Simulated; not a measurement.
# The substitutional impurity Ag_Al in AlN (P6_3mc) at charge +1, part 2 of 2

Wanted: the geometry of Ag_Al at charge +1 in AlN (P6_3mc), and the states that it brings. We take a cell of 72 host atoms with 1 Al taken out and 1 Ag put in.

Plane-wave PAW DFT, r2SCAN; relaxation and single points of a defect supercell at fixed charge in a uniform background.

So far: Set-up; Relaxation, r2SCAN.

### Step 2. Relaxation, r2SCAN (continued)

Level of this step: plane-wave PAW DFT, r2SCAN; relaxation of all atoms of a defect supercell at fixed charge in a uniform background; PAW set soft_1.

The steps of the relaxation:

```csv
step,energy less that of the first step (eV),largest force component (eV/Å)
1,0.0000,5.0579
2,-2.5824,2.2630
3,-3.4823,0.4653
4,-3.4973,0.1687
5,-3.4969,0.1727
6,-3.5073,0.0311
7,-3.5076,0.0062
```

Relaxation step 5 was tried and not accepted.

The atoms that moved most (Å, from the sites as typed, ahead of the random displacement, the mean shift of all atoms taken out):

```csv
atom,dx,dy,dz,length
N43,0.013,0.257,-0.065,0.265
N11,-0.188,-0.132,-0.067,0.240
N35,0.181,-0.116,-0.080,0.229
N40,-0.008,0.014,0.167,0.168
Al33,0.025,-0.020,-0.063,0.071
Al66,0.047,0.041,0.025,0.067
Al41,0.006,0.033,-0.057,0.067
Al45,0.000,0.052,0.034,0.062
```

The largest force component ends at 0.0062 eV/Å, within the tolerance of 0.02 eV/Å. The energy fell by 3.51 eV, counted from the randomly displaced start.

Neighbours of Ag34 at the end:

```csv
atom,distance (Å)
N40,2.109
N11,2.115
N43,2.119
N35,2.124
N36,2.997
Al41,3.087
Al9,3.093
Al33,3.115
Al42,3.129
Al10,3.131
Al45,3.148
Al13,3.153
Al66,3.154
Al58,3.155
Al37,3.158
Al2,3.170
```

### Step 3. Levels and charges at this geometry

The relaxed structure is kept and the sampling changed to a 2×2×2 shifted mesh. This run also reports how far each state near the gap is spread, and the spin density at the nuclei.

The sampling is now a 2×2×2 shifted mesh.

File qp1_M1.point/input.yaml:

```yaml
crystal:
  checkpoint: "../qp1_M1.relax.run"
  host: checkpoint
total_charge: 1
basis:
  ecutwfc: 500
  xc_grid: 2
hamiltonian:
  xc: r2scan
  pseudopotentials: { kind: paw, paw: { folder: soft_1 } }
kpoints:
  mp_grid: { grid: [2, 2, 2], shift: [0.5, 0.5, 0.5] }
magnetization:
  spin_polarized: true
  initial_magnetization: 1
  spin_locking: { lock_magnetization: hard }
scf:
  occupations: { method: fermi_dirac, width: 0.01 }
  max_iter: 60
output:
  forces: true
  eigenvalues: true
  charged_corrections:
    epsilon: [4.49, 4.49, 4.72]
    static_epsilon: [8.15, 8.15, 9.65]
    defect_position: [0.444444, 0.555556, 0.499602]
  eigenstates: { localisation: true }
  populations: true
  efg: {}
checkpoint:
  read: "../qp1_M1.relax.run"
  write: "../qp1_M1.point.run"
  compress: false
  write_wavefunctions: false
  write_every: 100000
```

Launch:

```bash
$ dft run input.yaml --threads 4 --pin off --max-ram 15073MiB --backend cpu --events-out ev --progress --plain --runs-dir out
```

Numbers of over 12 decimals in the logs are rounded to 6 here.

The program printed:

```text
[...]
crystal.checkpoint: the structure is that of <dir>, a `relax` run, at its step 7: its result, under r2scan at a charge of 1 e; 72 atoms read, 0 with a starting moment; crystal.structure_sha256 for this input is
Ag: output.efg is read without spin–orbit coupling, which moves field gradients at and beside such atoms by some per cent and up to a factor of two; PAW files take it under magnetization.noncollinear and magnetization.spin_orbit
[...]
Crystal: 72 atoms, lattice volume = 748.907 Å³
Basis set: ecut = 500 eV, 18913 PW (Γ), exchange–correlation on 144×144×150 points (8 copies of the dense FFT grid, shifted against one another)
Bands: 224, of which v1, the nominal top of the filled ones, is band 152 counted from 1 (151 counted from 0)
Symmetry: 1 space group operations
[...]
k-points: 4 of 8 (time reversal used)
[...]
Stability of the state it starts from, as read at its close in the collinear treatment: not read, because the mixer in use, unlike msr1, does not test its closes by its own steps (another_mixer); its run was given moments
Starting moments: Σ|m| = 1 μB on 72 of 72 sites; this step starts from the density that it was given
[...]
SCF iter  10: F=-40488.538318 eV  HF=-40488.538318 eV  |F-HF|=3.86e-9  |Δ(HF+E_count)|=   4.74e-8  Δρ=1.93e-6 (↑1.89e-6 ↓1.93e-6)  dr2=6.36e-8  dr2_τ=7.31e-10  dr2_m=4.98e-10  M=1.000 μB ∫|m|=2.406 μB  ethr=3.30e-11  ⟨swp⟩=7.9  Hψ=6633  notcnv=0
SCF 1 converged in 10 iterations: F = -40488.538318 eV  dr2 = 6.36e-8
[...]
this state was not tested for a lower state beside it, because the mixer in use, unlike msr1, does not test its closes by its own steps (another_mixer; see scf.mixing.algorithm and scf.lower_state_search)
SCF converged after 10 iterations
Magnetization: 1.0000 μB (152.0000 up, 151.0000 down)
Absolute magnetization: 2.4677 μB (∫|ρ↑−ρ↓|, with the PAW one-centre terms)
[...]
Per-site moments (μB) at R_I (Å): [(-3.884529669445345e-5, 0.776127), (-0.00269604, 0.763606), (0.000451004, 0.773881), [... 69 left out ...]
Free energy (F): -40488.538318 eV
[...]
Internal energy: -40488.538318 eV  (E = F + TS)
E sigma→0 (E₀):  -40488.538318 eV
Fermi energy:    7.572253 (↑ 7.566553, ↓ 7.645095) eV
[...]
--- Forces (eV/Å), atoms counted from 1 ---
  atom   1  Al     0.04842731    -0.02047663    -0.04362255
  atom   2  Al     0.18204697    -0.04150539     0.11939595
  [... 6 atoms left out ...]
  atom   9  Al     0.02126620     0.00930545    -0.08769929
  [... 1 atom left out ...]
  atom  11  N     -0.01718771     0.12580943    -0.09957553
  [... 1 atom left out ...]
  atom  13  Al     0.07563011     0.02046537     0.02294206
  [... 20 atoms left out ...]
  atom  34  Ag     0.03925702    -0.05047921     0.00171066
  atom  35  N      0.03539570    -0.03640066     0.05921678
  atom  36  N     -0.04686484     0.02799823     0.00837197
  atom  37  Al    -0.03019122     0.01549190    -0.00019467
  [... 2 atoms left out ...]
  atom  40  N      0.04957818    -0.04937471     0.14506643
  [... 2 atoms left out ...]
  atom  43  N     -0.15341129    -0.00492989    -0.13732962
  [... 1 atom left out ...]
  atom  45  Al     0.01044205    -0.05978255     0.00766715
  [... 27 atoms left out ...]
  max |Σ_I F_I| component: 1.33e-2 eV/Å
--- PAW observables at the nuclei: V_zz in 10²¹ V/m², potentials from the cell's mean, atoms counted from 1 ---
  [... 16 lines on atoms farther from the defect left out ...]
  atom   9  Al V_zz =    +1.271149   η = 0.5343   by run symmetry: allowed
            electrostatic potential = -1231.118812 V   contact ρ = 10108.192861 e/Å³   contact ρ_s (e/Å³): all electrons -0.077363, valence -0.075477
  [... 2 lines on atoms farther from the defect left out ...]
  atom  11  N  V_zz =    +7.124735   η = 0.0156   by run symmetry: allowed
[...]
atom  13  Al V_zz =    +1.039483   η = 0.2309   by run symmetry: allowed
[...]
atom  34  Ag V_zz =    +4.123173   η = 0.1895   by run symmetry: allowed
[...]
atom  35  N  V_zz =    +7.435120   η = 0.0066   by run symmetry: allowed
[...]
atom  36  N  V_zz =    +0.875695   η = 0.1020   by run symmetry: allowed
[...]
atom  37  Al V_zz =    +1.016628   η = 0.1619   by run symmetry: allowed
[...]
atom  40  N  V_zz =    +7.496088   η = 0.0065   by run symmetry: allowed
[...]
atom  43  N  V_zz =    +7.992601   η = 0.0032   by run symmetry: allowed
[...]
atom  45  Al V_zz =    +1.013146   η = 0.2439   by run symmetry: allowed
[...]
F Makov-Payne    = n/a  (the rows are of the electrons' constant alone; dft place-levels tells what screens the charge)
[...]
--- Band table (eV; the first three rows and the last of 8) ---
[...]
[... further k-points left out ...]
--- Löwdin populations: 72 sites ---
  site symbol       q [e]    m [muB]
     0     Al      1.8520    -0.0002
     1     Al      1.8712    -0.0124
  [... 6 atoms left out ...]
     8     Al      1.8738    -0.0080
  [... 1 atom left out ...]
    10      N      5.9294     0.4456
  [... 1 atom left out ...]
    12     Al      1.8704    -0.0076
  [... 20 atoms left out ...]
    33     Ag     17.8449     0.1561
    34      N      5.9174     0.4712
    35      N      6.0471     0.0156
    36     Al      1.8714    -0.0077
  [... 2 atoms left out ...]
    39      N      5.9218     0.2894
  [... 2 atoms left out ...]
    42      N      5.9040    -0.4792
  [... 1 atom left out ...]
    44     Al      1.8709    -0.0035
  [... 27 atoms left out ...]
  spilling = 0.008005 (of n_electrons = 303.000000)
```

Run time: 3.8 min. Hardware: 4 threads of Arm Neoverse V1, shared host; peak memory 4.7 GiB; 14 min of CPU time.

Under r2SCAN at a 2×2×2 shifted mesh the largest force component on this structure is 0.18 eV/Å, so it isn't at rest in these settings.

States next to the filling edge at the first k-point, on the run's own zero (eigenstates.tsv). The participation number counts the atoms that a state is spread over, of 72; bands count from 0.

```csv
spin,band,energy (eV),occupation,participation,largest share on,share
down,145,6.588,1.00,41.7,N40,0.05
down,146,6.689,1.00,41.0,N36,0.05
down,147,6.731,1.00,38.3,N63,0.05
down,148,6.822,1.00,39.2,N31,0.05
down,149,6.869,1.00,39.1,N20,0.04
down,150,7.079,1.00,12.8,N43,0.17
down,151,8.004,0.00,7.0,N11,0.23
down,152,8.141,0.00,7.0,Ag34,0.22
down,153,13.146,0.00,65.9,N43,0.03
down,154,13.165,0.00,61.6,Ag34,0.03
down,155,13.232,0.00,63.6,Al45,0.03
up,146,6.672,1.00,39.9,N36,0.05
up,147,6.702,1.00,39.7,N7,0.05
up,148,6.802,1.00,39.3,N31,0.05
up,149,6.854,1.00,39.9,N20,0.05
up,150,6.984,1.00,14.3,N11,0.18
up,151,7.218,1.00,9.7,Ag34,0.19
up,152,7.856,0.00,5.4,N43,0.35
up,153,13.086,0.00,45.7,Ag34,0.07
up,154,13.166,0.00,64.9,N67,0.03
up,155,13.207,0.00,65.2,Al45,0.03
up,156,13.406,0.00,62.2,Al18,0.03
```

Under r2SCAN at the first k-point of a 2×2×2 shifted mesh, the highest filled state is spin up, spread over 10 of 72 atoms, and the lowest empty one, 0.64 eV above it, is spin up, spread over 5 of 72 atoms.

Valence electrons by atom (Löwdin), nearest atoms first, with the excess over far atoms of the same element, which can also hold differences between inequivalent host sites (the log counts sites from 0):

```csv
atom,distance from the centre (Å),electrons,excess
Ag34,0.05,17.845,-
N40,2.06,5.922,-0.138
N35,2.12,5.917,-0.143
N11,2.13,5.929,-0.131
N43,2.15,5.904,-0.156
N36,3.04,6.047,-0.013
Al37,3.11,1.871,0.018
Al13,3.12,1.870,0.017
```

The largest moments in the atoms' spheres: N35 0.31, N43 -0.31, N11 0.29, N40 0.19, Ag34 0.18, N59 0.06 μB.

From the caveats of place-levels on the r2SCAN run of this state at a 2×2×2 shifted mesh, each cut to its opening words:

- charge +1 (1 μB): its displacements don't fall off away from the defect: farther atoms stand 0.013 Å off the host's places
- charge +1 (1 μB): flagged: stability check not made

### Step 4. Results

* charge: +1
* total moment: 1.00 μB, locked in the input
* energy over the lowest state of this charge, uncorrected: 0.15 eV
* energy gained in the first finished relaxation of this state as set up: 3.51 eV, from the randomly displaced start
* largest displacement from the ideal sites: 0.27 Å
* neighbours of Ag34: N 2.11, N 2.12, N 2.12, N 2.12, N 3.00, Al 3.09, Al 3.09, Al 3.12, Al 3.13, Al 3.13 Å
* correction by place-levels, image charge and alignment (r2SCAN): 0.48 eV
* move of Ag34 off its site: 0.05 Å
* highest filled state at the first k-point: spin up, spread over 10 of 72 atoms
* lowest empty state at the first k-point: 0.64 eV above it, spin up, spread over 5 of 72 atoms
* largest moment in an atom's sphere: 0.31 μB on N35; 2 others come within a tenth of that

**Reading.** At charge +1 the cell relaxes by 3.51 eV from its start (a figure that depends in part on that start) in its first finished relaxation; after the last one (r2SCAN) atoms stand up to 0.27 Å from the ideal sites; at the first k-point the highest filled state is spread over 10 of 72 atoms and the lowest empty one lies 0.64 eV above it. place-levels (r2SCAN) holds charge +1 at 3 μB (lowest) and 1 μB (0.15 eV over the lowest), and puts (+1/0) at 0.62 eV above the valence top, with a gap of 4.88 eV. Another run of this charge, with another spin or start, lies 0.15 eV lower under r2SCAN at a 2×2×2 shifted mesh, a margin that sampling or further relaxation can turn. The energy fell by 3.508 eV from the randomly displaced start; against the sites as typed, N43 ends farthest off, by 0.27 Å, once the mean shift is taken out. Limits: r2SCAN makes the gap too small and tends to spread out bound carriers; spin–orbit coupling, which can matter with heavy atoms, is left out; force components of up to 0.18 eV/Å remain in a run at the final settings.

[Logs are printed without paths, hosts, clocks, repeated set-up lines and the standing remarks that a program may print on its own settings, such as how far it seeks lower states.]

[Hosts, paths, dates, database ids (printed as entryN), source tags and the programs' standing remarks are cut or masked in the printed files.]

[A defect's name tells the site on which it was built; relaxed atoms can leave that site.]

[For some hosts the program warned that the k-mesh of the response run may be too coarse for force constants and the static dielectric constant; such warnings are not shown here.]
